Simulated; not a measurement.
# One crystal, many levels of theory: LiCl (Fm-3m), part 2 of 2

Wanted: a ladder of band gaps for LiCl (Fm-3m), from density functionals to G0W0.

Density functionals, hybrids and G0W0, plane waves, PAW. Known limits of the many-body steps: finite bands, screening cutoff and k mesh; no spin-orbit coupling in G0W0.

So far. Step 7 (DDH-PBE0 on the 6×6×6 mesh): Over mesh and listed points the gap is 9.155 eV, from k = (0.075, 0.075, 0.150) to k = Γ. The least direct gap found is 9.157 eV, at k = Γ. On the 6×6×6 mesh alone the same run gives 9.157 eV, so that mesh misses an edge of DDH-PBE0: 9.157 − 9.155 = +0.002 eV. DDH-PBE0 against PBE0: 9.155 − 8.392 = +0.763 eV, with the same mesh, files and cutoff, and both edges at the same k points.

In doubt: masses and optical values from hybrid runs of this build are listed as unsure (steps 9, 10), which bears on the screening that GW takes from such a start.

## 9. G0W0@HSE06, 6×6×6 mesh, 101 empty bands, screening to 120 eV, PAW set soft_1 files

This step: G0W0 on HSE06, plane waves, PAW; PAW set soft_1.

input.yaml reads:

```yaml
crystal:
  lattice:
    - [0.0, 2.5715, 2.5715]
    - [2.5715, 0.0, 2.5715]
    - [2.5715, 2.5715, 0.0]
  atoms:
    - { symbol: Li, position: [0.0, 0.0, 0.0] }
    - { symbol: Cl, position: [0.5, 0.5, 0.5] }
kpoints:
  mp_grid: { grid: [6, 6, 6] }
hamiltonian:
  xc: hse06
  pseudopotentials: { kind: paw, paw: { folder: soft_1 } }
scf:
  occupations: { method: fixed }
gw:
  n_empty_bands: 101
  ecut_chi: 120
  qp_bands: [v2, c2]
  qp_kpoints: band_edges
  screening: { model: contour_deformation }
```

Run with:

```
$ dft run input.yaml --threads 24 --pin off --max-ram 82944MiB --backend cuda --events-out ev --progress --plain --runs-dir out --devices 1 --max-vram 78GiB
```

Numbers of over 12 decimals in the logs are rounded to 6 here.

Log:

```text
GPUs: using 1 of 1 available (devices: 1).
[...]
Crystal: 2 atoms, lattice volume = 34.009 Å³
Basis set: ecut = 420 eV, 645 PW (Γ)
Bands: 9, of which v1, the nominal top of the filled ones, is band 5 counted from 1 (4 counted from 0)
Symmetry: 48 space group operations
[...]
k-points: 16 of 216
[...]
1     5      0.5850   -21.2277     2.1893   -17.9666  0.8265    -0.4945    -0.4867  root
     1     6      9.0514    -6.0301    -3.4770   -10.1478  0.8625     9.6944     9.6921  root
     1     7     13.0054    -4.5740    -3.6919    -9.0684  0.8554    13.8123    13.8078  root
[...]
14     4     -1.1650   -19.6274     2.4425   -15.9651  0.8206    -2.3969    -2.3848  root
    14     5     -0.1732   -20.5634     2.2984   -17.1197  0.8242    -1.3280    -1.3184  root
    14     6     11.0023    -4.7826    -3.5571    -9.1086  0.8606    11.7748    11.7712  root
    14     7     11.4332    -5.0361    -3.5506    -9.4434  0.8596    12.2945    12.2899  root
```

Elapsed: 6.4 s, on 1 × NVIDIA GB200 (shared by 2 runs) with 24 threads of Arm Neoverse V2, shared host; peak memory 1.3 GiB.

This step gave:

```yaml
bands_summed: 106
rpa_eps_infinity_on_this_mesh_eigenvalues: 2.471, 2.471, 2.471
plane_waves_in_the_screening_matrix: 113
g0w0_gap_over_the_corrected_points: 9.336 eV
k_of_the_valence_top: 0, 0, 0
k_of_the_conduction_bottom: 0, 0, 0
starting_gap_on_the_mesh: 7.677 eV
z_at_the_valence_top: 0.8267
z_at_the_conduction_bottom: 0.8651
least_direct_g0w0_gap_over_the_corrected_points: 9.336 eV
```

Over 12 of 16 irreducible mesh points the G0W0 gap is 9.336 eV, direct, at k = Γ. The HSE06 gap of this run on the mesh is 7.677 eV. The two states that bound the G0W0 gap lie that far apart at the start, so the correction of the gap is 9.336 − 7.677 = +1.659 eV. G0W0@HSE06 against G0W0@PBE with 106 bands (a further run, in the table below): 9.336 − 8.712 = +0.624 eV, with the same mesh, files and cutoffs, and both edges at the same k points.

## 10. G0W0@PBE0, 6×6×6 mesh, 101 empty bands, screening to 120 eV, PAW set soft_1 files

This step: G0W0 on PBE0, plane waves, PAW; PAW set soft_1.

Edit input.yaml of step 9 so:

```diff
@@ -11,3 +11,3 @@
 hamiltonian:
-  xc: hse06
+  xc: pbe0
   pseudopotentials: { kind: paw, paw: { folder: soft_1 } }
```

Log:

```text
GPUs: using 1 of 1 available (devices: 1).
[...]
Crystal: 2 atoms, lattice volume = 34.009 Å³
Basis set: ecut = 420 eV, 645 PW (Γ)
Bands: 9, of which v1, the nominal top of the filled ones, is band 5 counted from 1 (4 counted from 0)
Symmetry: 48 space group operations
[...]
k-points: 16 of 216
[...]
1     5      0.1855   -21.2284     2.0759   -18.3632  0.8354    -0.6074    -0.6037  root
     1     6      9.3798    -6.0327    -3.3809    -9.8191  0.8696     9.7861     9.7852  root
     1     7     13.3612    -4.5633    -3.5795    -8.6965  0.8634    13.9167    13.9149  root
[...]
12     4     -0.9233   -20.3100     2.2368   -17.1836  0.8321    -1.8182    -1.8130  root
    12     5     -0.9233   -20.3100     2.2368   -17.1836  0.8321    -1.8182    -1.8130  root
    12     6     10.2568    -4.9686    -3.2973    -8.7877  0.8727    10.7799    10.7786  root
    12     7     10.6045    -3.8364    -3.1869    -7.4597  0.8766    11.0418    11.0409  root
```

Elapsed: 6.6 s, on 1 × NVIDIA GB200 (shared by 2 runs) with 24 threads; peak memory 1.3 GiB.

Numbers from this step:

| Quantity | Value |
| --- | --- |
| bands summed | 106 |
| RPA ε∞ on this mesh (eigenvalues) | 2.392, 2.392, 2.392 |
| plane waves in the screening matrix | 113 |
| G0W0 gap over the corrected points | 9.542 eV |
| k of the valence top | 0, 0, 0 |
| k of the conduction bottom | 0, 0, 0 |
| starting gap on the mesh | 8.395 eV |
| Z at the valence top | 0.8356 |
| Z at the conduction bottom | 0.8720 |
| least direct G0W0 gap over the corrected points | 9.542 eV |

Over 11 of 16 irreducible mesh points the G0W0 gap is 9.542 eV, direct, at k = Γ. The PBE0 gap of this run on the mesh is 8.395 eV. The two states that bound the G0W0 gap lie that far apart at the start, so the correction of the gap is 9.542 − 8.395 = +1.147 eV. G0W0@PBE0 against G0W0@HSE06 with 106 bands: 9.542 − 9.336 = +0.206 eV, with the same mesh, files and cutoffs, and both edges at the same k points.

## 11. Gap and time by level

Each gap is the least one over the points named; times are wall times on shared hosts, not benchmarks. A G0W0 time includes the run's own self-consistent start. Runs with listed points see these and the mesh alone, so an edge that moves elsewhere is missed. Rows marked * are further runs, not shown as steps, whose inputs differ from the G0W0 step on the same start in the columns given; solver thresholds can differ too.

| level | mesh | files, cutoff | bands summed, screening | points | gap (eV) | valence top | conduction bottom | least direct gap (eV) | time |
| --- | --- | --- | --- | --- | --- | --- | --- | --- | --- |
| LDA | 8×8×8 | soft_1 PAW, 420 eV | - | mesh and listed points | 5.940 | (0.075, 0.075, 0.150) | Γ | 5.944 | 0.98 s |
| PBE | 8×8×8 | soft_1 PAW, 420 eV | - | mesh and path | 6.284 | (0.075, 0.075, 0.150) | Γ | 6.287 | 0.97 s |
| r2SCAN | 8×8×8 | soft_1 PAW, 500 eV | - | mesh and listed points | 7.179 | (0.075, 0.075, 0.150) | Γ | 7.179 | 1.1 s |
| HSE06 | 6×6×6 | soft_1 PAW, 420 eV | - | mesh and listed points | 7.675 | (0.075, 0.075, 0.150) | Γ | 7.677 | 2.6 s |
| PBE0 | 6×6×6 | soft_1 PAW, 420 eV | - | mesh and listed points | 8.392 | (0.075, 0.075, 0.150) | Γ | 8.395 | 2.8 s |
| DDH-PBE0 | 6×6×6 | soft_1 PAW, 420 eV | - | mesh and listed points | 9.155 | (0.075, 0.075, 0.150) | Γ | 9.157 | 3.3 s |
| G0W0@PBE* | 6×6×6 | soft_1 PAW, 420 eV | 40, 60 eV | 12 of 16 irreducible mesh points | 8.493 | Γ | Γ | 8.493 | 2.6 s |
| G0W0@PBE* | 6×6×6 | soft_1 PAW, 420 eV | 106, 120 eV | 12 of 16 irreducible mesh points | 8.712 | Γ | Γ | 8.712 | 2.6 s |
| G0W0@PBE | 6×6×6 | soft_1 PAW, 420 eV | 223, 200 eV | 12 of 16 irreducible mesh points | 8.836 | Γ | Γ | 8.836 | 2.8 s |
| G0W0@PBE* | 4×4×4 | soft_1 PAW, 420 eV | 106, 120 eV | 7 of 8 irreducible mesh points | 8.713 | Γ | Γ | 8.713 | 1.5 s |
| G0W0@HSE06 | 6×6×6 | soft_1 PAW, 420 eV | 106, 120 eV | 12 of 16 irreducible mesh points | 9.336 | Γ | Γ | 9.336 | 6.4 s |
| G0W0@PBE0 | 6×6×6 | soft_1 PAW, 420 eV | 106, 120 eV | 11 of 16 irreducible mesh points | 9.542 | Γ | Γ | 9.542 | 6.6 s |

## 12. Outcome

```
LDA, over mesh and listed points                                   : 5.940 eV
PBE, over mesh and path                                            : 6.284 eV
r2SCAN, over mesh and listed points                                : 7.179 eV
HSE06, over mesh and listed points                                 : 7.675 eV
PBE0, over mesh and listed points                                  : 8.392 eV
DDH-PBE0, over mesh and listed points                              : 9.155 eV
G0W0@PBE (223 bands, 6×6×6), over 12 of 16 irreducible mesh points : 8.836 eV
G0W0@HSE06, over 12 of 16 irreducible mesh points                  : 9.336 eV
G0W0@PBE0, over 11 of 16 irreducible mesh points                   : 9.542 eV
known limits                                                       : finite bands, screening cutoff and k mesh; no spin-orbit coupling in G0W0
```

In words: The rows run from 5.940 eV (LDA) to 9.542 eV (G0W0@PBE0). They differ in mesh, plane-wave cutoff, bands and screening cutoff of G0W0 and the points over which the gap was sought as well as in level, so only pairs that share these are like for like. PBE against LDA: 6.284 − 5.940 = +0.344 eV, with the same mesh, files and cutoff, and both edges at the same k points. PBE0 against HSE06: 8.392 − 7.675 = +0.717 eV, with the same mesh, files and cutoff, and both edges at the same k points. DDH-PBE0 against PBE0: 9.155 − 8.392 = +0.763 eV, with the same mesh, files and cutoff, and both edges at the same k points. G0W0@HSE06 against G0W0@PBE with 106 bands: 9.336 − 8.712 = +0.624 eV, with the same mesh, files and cutoffs, and both edges at the same k points. G0W0@PBE0 against G0W0@HSE06 with 106 bands: 9.542 − 9.336 = +0.206 eV, with the same mesh, files and cutoffs, and both edges at the same k points. The dielectric-dependent hybrid took 0.339 of exact exchange, against 0.25 in PBE0. G0W0@PBE (223 bands, 6×6×6) moves the gap of its own start on the mesh by 8.836 − 6.287 = +2.549 eV, between the same two levels. Over mesh and path, PBE puts the valence top at k = (0.075, 0.075, 0.150), where no G0W0 correction was computed. The G0W0 gap over the whole zone is therefore not known from this run; at its settings it can only be equal to or under the 8.836 eV found, and no correction is carried over from another point. For the start itself the gap is 6.284 eV over mesh and path and 6.287 eV on the mesh of the G0W0 run, in runs that differ in mesh (8×8×8 and 6×6×6). G0W0@HSE06 moves the gap of its own start on the mesh by 9.336 − 7.677 = +1.659 eV, between the same two levels. Over mesh and listed points, HSE06 puts the valence top at k = (0.075, 0.075, 0.150), where no G0W0 correction was computed. The G0W0 gap over the whole zone is therefore not known from this run; at its settings it can only be equal to or under the 9.336 eV found, and no correction is carried over from another point. For the start itself the gap is 7.675 eV over mesh and listed points and 7.677 eV on the mesh of the G0W0 run. G0W0@PBE0 moves the gap of its own start on the mesh by 9.542 − 8.395 = +1.147 eV, between the same two levels. Over mesh and listed points, PBE0 puts the valence top at k = (0.075, 0.075, 0.150), where no G0W0 correction was computed. The G0W0 gap over the whole zone is therefore not known from this run; at its settings it can only be equal to or under the 9.542 eV found, and no correction is carried over from another point. For the start itself the gap is 8.392 eV over mesh and listed points and 8.395 eV on the mesh of the G0W0 run. For G0W0@PBE: from 40 bands and 60 eV to 223 bands and 200 eV the gap moves by 8.836 − 8.493 = +0.343 eV (rung by rung 8.493, 8.712, 8.836 eV); bands and screening cutoff rise together, so their parts are not told apart. A line in one over the bands through the two highest rungs gives 8.836 + (8.836 − 8.712) × 106 / (223 − 106) = 8.948 eV, and through the pair below 8.712 + (8.712 − 8.493) × 40 / (106 − 40) = 8.845 eV. The two differ by 0.103 eV, not under the 0.030 eV asked, so the law does not hold well over these rungs and the limit is not known. The other G0W0 rows are shown at one basis each (106 bands), so their distance from the limit is not known here. With the 4×4×4 mesh in place of the 6×6×6 mesh and all else as in the G0W0@PBE row with 106 bands, the gap differs by 8.713 − 8.712 = +0.001 eV, and that of the start by 6.285 − 6.287 = −0.002 eV. The G0W0 runs are scalar-relativistic. G0W0@PBE runs of this series with other atomic data on the same mesh, not shown as steps, give 8.710 eV (hard PAW, 780 eV, 106 bands, screening to 120 eV; the table's row with the same empty bands and screening cutoff has 8.712 eV); where bands and cutoffs differ too, the part of the files is not isolated.

[Paths, hosts, dates, memory and timing lines, banners, echoed tables and standing remarks are left out of the program output.]

[Logs are printed without paths, hosts, clocks, repeated set-up lines and the standing remarks that a program may print on its own settings, such as how far it seeks lower states.]

[Runs of the session that timed out or met a known fault of the program may be left out.]

[Cells called generated may have been cut or substituted from an entry of the Crystallography Open Database or the Materials Project.]

[Hosts, paths, dates, database ids (printed as entryN), source tags and the programs' standing remarks are cut or masked in the printed files.]

[Where an RPA ε∞ is given, it is that of the G0W0 mesh and is not shown converged in it. Names of k-points follow the symmetry that the program found, which can be lower than the space group named. Band edges on a path are those of the sampled points; other points can move an edge, and change direct to indirect where valleys lie close.]

[Hybrid gaps are those of their k-mesh and are not shown converged in it.]
